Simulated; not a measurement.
# λ, α²F and ρ(T) of Ta2CS2 (R-3m), part 3 of 3

Question: is the lattice of Ta2CS2 (R-3m) stable, and if so, what are its coupling constant and resistivity?

DFT PBEsol, scalar-relativistic, plane waves, PAW.

So far, coupling constant λ: step 4 (coupling and resistivity: q 3×3×3, k 9×9×9, scattering …) 0.608. Also resistivity at 300 K (μΩ cm): step 4 115. The relaxed cell has a = 3.250, c = 25.933 Å (conventional setting).

### Step 5. Coupling and resistivity: q 6×6×6, k 12×12×12, scattering 24×24×24

The next rung changes the q mesh, which sets the reach of the force constants and couplings; the k mesh of the density and its response; the scattering mesh, which samples the Fermi surface.

input.yaml

```yaml
crystal:
  lattice:
    - [1.6249557208, 0.9381686228, 8.6444860837]
    - [-1.6249557208, 0.9381686228, 8.6444860837]
    - [0.0, -1.8763372457, 8.6444860837]
  atoms:
    - { symbol: Ta, position: [0.6212384652, 0.6212384652, 0.6212384652] }
    - { symbol: Ta, position: [0.3787615348, 0.3787615348, 0.3787615348] }
    - { symbol: C, position: [0.0, 0.0, 0.0] }
    - { symbol: S, position: [0.7745082403, 0.7745082403, 0.7745082403] }
    - { symbol: S, position: [0.2254917597, 0.2254917597, 0.2254917597] }
kpoints:
  mp_grid: { grid: [12, 12, 12] }
hamiltonian:
  xc: pbesol
scf:
  occupations: { method: methfessel_paxton, width: 0.2 }
output:
  eigenvalues: true
phonons:
  method: dfpt
  qmesh: [6, 6, 6]
  temperatures: { t_max: 1000, t_step: 50 }
  qpath:
    path:
      - [[0.0, 0.0, 0.0], [0.5, 0.5, 0.5]]
      - [[0.5, 0.0, 0.0], [0.0, 0.0, 0.0]]
    npoints: 6
  electrical_resistivity:
    mesh: [24, 24, 24]
    temperatures: [20.0, 50.0, 80.0, 100.0, 150.0, 200.0, 273.0, 300.0, 400.0, 500.0, 600.0, 800.0]
  superconductivity: { mesh: [24, 24, 24] }
```

Command:

```sh
$ dft run input.yaml --threads 16 --pin off --max-ram 61440MiB --backend cuda --events-out ev --progress --plain --runs-dir out
```

Log:

```text
[the first part of the log is left out]
SCF 1 converged in 9 iterations: F = -21634.534068 eV  dr2 = 2.17e-12
[...]
eigensolver tolerance schedule: the retry pair's looser diagonalisation over-reported the residual by 91062.50 of it (diagonalisation noise at an unbounded share of the residual, at the tolerance the schedule requests for it); recorded, not acted on — ethr = c·dr2/N_el stays at c = 1.0e-1
[...]
SCF 2 converged in 7 iterations: F = -21634.534068 eV  dr2 = 6.67e-12
[...]
SCF 3 converged in 9 iterations: F = -21634.534068 eV  dr2 = 2.14e-12
[...]
SCF converged after 9 iterations
[...]
q = [0.1667, 0.3333, 0.3333] (star 6, 6 solved perturbations in 7488 linear systems a pass and spin channel, the states on 936 of 1728 k-point pairs; hermiticity 5.44e-11, symmetrization 2.43e-11): 46.37 64.84 98.18 121.05 138.26 173.53 245.14 261.79 266.43 275.16 363.97 369.07 588.75 632.85 641.00
  q = [0.1667, 0.3333, -0.5000] (star 12, 9 solved perturbations in 13824 linear systems a pass and spin channel, the states on 1728 of 1728 k-point pairs; hermiticity 5.39e-13, symmetrization 2.73e-14): 90.07 100.45 121.78 136.38 152.72 170.52 261.89 269.03 294.55 296.49 349.41 357.23 591.63 630.97 654.45
  q = [0.1667, 0.3333, -0.3333] (star 12, 9 solved perturbations in 13824 linear systems a pass and spin channel, the states on 1728 of 1728 k-point pairs; hermiticity 9.29e-13, symmetrization 3.20e-14): 108.01 114.94 134.31 142.97 150.46 159.01 281.15 281.80 315.90 318.79 340.00 346.46 589.54 634.52 641.45
  q = [0.1667, 0.3333, -0.1667] (star 12, 9 solved perturbations in 13824 linear systems a pass and spin channel, the states on 1728 of 1728 k-point pairs; hermiticity 1.27e-12, symmetrization 5.02e-14): 107.00 114.76 133.99 142.81 150.06 158.68 280.47 282.32 316.52 317.99 342.32 343.73 590.01 634.10 639.44
  q = [0.1667, -0.5000, -0.5000] (star 6, 6 solved perturbations in 7488 linear systems a pass and spin channel, the states on 936 of 1728 k-point pairs; hermiticity 6.70e-11, symmetrization 2.92e-11): 101.18 104.09 136.28 136.79 157.50 170.23 266.10 269.19 306.04 309.20 348.29 354.80 591.27 647.09 647.19
  q = [0.1667, -0.5000, -0.3333] (star 12, 9 solved perturbations in 13824 linear systems a pass and spin channel, the states on 1728 of 1728 k-point pairs; hermiticity 8.24e-13, symmetrization 5.47e-14): 107.29 111.83 132.83 142.89 149.50 158.77 280.63 282.16 315.99 318.82 340.76 345.89 589.90 633.61 639.80
  q = [0.1667, -0.5000, -0.1667] (star 6, 6 solved perturbations in 7008 linear systems a pass and spin channel, the states on 876 of 1728 k-point pairs; hermiticity 8.30e-11, symmetrization 3.47e-11): 63.52 118.60 119.47 133.44 153.57 154.63 303.01 303.51 308.64 309.76 337.34 337.46 584.15 620.78 622.31
  q = [0.1667, -0.3333, -0.3333] (star 6, 6 solved perturbations in 7488 linear systems a pass and spin channel, the states on 936 of 1728 k-point pairs; hermiticity 7.45e-11, symmetrization 3.21e-11): 104.79 106.31 143.42 146.23 146.76 154.84 268.17 277.10 324.84 328.03 344.25 348.25 602.66 633.03 646.98
  q = [0.3333, 0.3333, 0.3333] (star 2, 6 solved perturbations in 2888 linear systems a pass and spin channel, the states on 364 of 1728 k-point pairs; hermiticity 6.08e-11, symmetrization 3.04e-11): 11.13 11.13 18.77 116.46 116.46 177.00 233.57 233.57 244.73 244.73 369.42 378.42 596.30 617.69 617.69
  q = [0.3333, 0.3333, -0.5000] (star 6, 9 solved perturbations in 7488 linear systems a pass and spin channel, the states on 936 of 1728 k-point pairs; hermiticity 1.24e-12, symmetrization 1.32e-13): 48.16 65.78 97.75 120.90 138.68 172.46 244.45 261.87 266.42 274.68 364.76 367.72 587.08 633.88 640.99
  q = [0.3333, 0.3333, -0.3333] (star 6, 9 solved perturbations in 7488 linear systems a pass and spin channel, the states on 936 of 1728 k-point pairs; hermiticity 8.32e-13, symmetrization 8.10e-14): 101.87 104.40 135.86 136.32 157.17 170.05 266.05 269.34 306.27 308.87 347.76 355.34 591.27 646.29 646.53
  q = [0.3333, -0.5000, -0.5000] (star 6, 6 solved perturbations in 7488 linear systems a pass and spin channel, the states on 936 of 1728 k-point pairs; hermiticity 5.48e-11, symmetrization 2.44e-11): 46.98 65.29 97.74 120.91 138.78 173.03 244.66 261.88 266.45 275.09 365.35 367.72 588.17 633.20 640.96
  q = [0.3333, -0.5000, -0.3333] (star 6, 6 solved perturbations in 7008 linear systems a pass and spin channel, the states on 876 of 1728 k-point pairs; hermiticity 6.25e-11, symmetrization 2.81e-11): 89.77 100.61 121.79 136.29 153.04 170.53 261.71 269.14 294.43 296.50 348.90 357.91 591.12 630.91 654.66
  q = [-0.5000, -0.5000, -0.5000] (star 1, 6 solved perturbations in 1498 linear systems a pass and spin channel, the states on 189 of 1728 k-point pairs; hermiticity 6.14e-11, symmetrization 3.07e-11): 12.85 12.85 21.37 116.32 116.32 175.73 232.74 232.74 244.73 244.73 370.33 376.24 595.84 617.47 617.47
  sum rule: each row above includes the acoustic sum rule's correction from the zone centre's row sums; it moved no ω² by more than (0.85 cm⁻¹)²
  mesh force constants: q→R imaginary residual 5.87e-19; ASR residual 3.229e-5 → 0.000e0 eV/Å²; symmetrization residual 1.421e-14 eV/Å²
  interpolated dispersion: 14 rows × 15 modes
  density of states and harmonic sums: on the 24×24×24 q-mesh, interpolated from the force constants of a 6×6×6 supercell (no non-analytic term)
  largest difference from the sums on the solved wave vectors: F 4.27e-4 eV, S 2.24e-6 and C_V 1.18e-6 eV/K
  zero-point energy: 0.277584 eV/cell   skipped modes (ω ≤ 0): 3   left out of the sums: 1.45e-5 of the cell's modes: C_V's classical limit lies that fraction below 3 k_B per atom; for a crystal, a wire or a layer, F and S can be off by more, and a phonons.interpolated_qmesh denser along its periods is the remedy for the sampling
```

Wall time 84 s (1 × NVIDIA GB200 with 16 threads of Arm Neoverse V2, shared host); peak memory 6.2 GiB.

The run ended with an error.

The program's message: “memory limit exceeded: the `electron-phonon scattering` phase needs 72.89 GiB against the run's memory maximum of 60.00 GiB; largest carriers: interpolated states of the phonon self-energy 35.60 GiB, …”

The scattering step needs more memory than the run was given, so this mesh is out of reach here.

### Step 6. Outcome

| Item | Value |
| --- | --- |
| run | PBEsol, q 3×3×3, k 9×9×9, scattering 18×18×18 |
| coupling constant λ | 0.608 |
| log mean phonon energy ħω_log | 15.1 meV |
| states at the Fermi level | 0.618 states/eV/spin/cell |
| resistivity at 300 K | 39.2, 39.2, 266 μΩ cm (xx, yy, zz) |
| Drude plasma energy | 4.86, 4.86, 1.61 eV (xx, yy, zz) |
| resistivity times mean free path | 13.9, 13.9, 126 × 10⁻¹⁶ Ω m² (xx, yy, zz) |
| change between its two finest scattering meshes | λ 18 %, resistivity at 300 K 25 % |
| time of that run | 1.7 min |

In words: On the last rung that gave a resistivity at the base settings (q 3×3×3, k 9×9×9, scattering 18×18×18), Ta2CS2 (R-3m) has λ = 0.61 and a phonon-limited resistivity of 115 μΩ cm at 300 K. The coupling constant from the curve is λ = 0.60; modes below 14.1 meV give half. The coupling is moderate (λ = 0.61), so phonons raise the electrons' mass at the Fermi surface by about 61 %, if this value holds on finer meshes. At 800 K the mean free path from ρℓ/ρ falls to about 1.3 nm in the direction where it is shortest, a few atomic spacings, where real metals begin to saturate below the Boltzmann values. By the run's own test λ moves by 18 % between the two scattering meshes. Values of ρ(T) under 50 K rest on the softest modes, mostly interpolated ones, and are the least sure of the table. The high-temperature form ρ = 2π k_B T λ_tr/(ħ ε₀ ω_p²) gives 43.7 μΩ cm along x at 300 K, against 39.2 from the Boltzmann equation. Conduction is anisotropic: the resistivity differs by a factor of 6.8 between the axes. By their share in the modes' patterns, Ta atoms take 77 % of λ. The three lowest branches give 64 % of λ. By the run's own test, which takes the component that moves most, the resistivity at 300 K moves by 25 % between its two finest scattering meshes, so it is not converged. In the run quoted no mode is imaginary at the wavevectors of the 3×3×3 mesh; wavevectors off that mesh are interpolated. Only scattering by harmonic phonons counts; impurities, grain boundaries and thermal expansion are left out. Spin–orbit coupling, left out here, matters for Ta.

[Logs are printed without paths, hosts, clocks, repeated set-up lines and the standing remarks that a program may print on its own settings, such as how far it seeks lower states.]

[Hosts, paths, dates, database ids (printed as entryN), source tags and the programs' standing remarks are cut or masked in the printed files.]
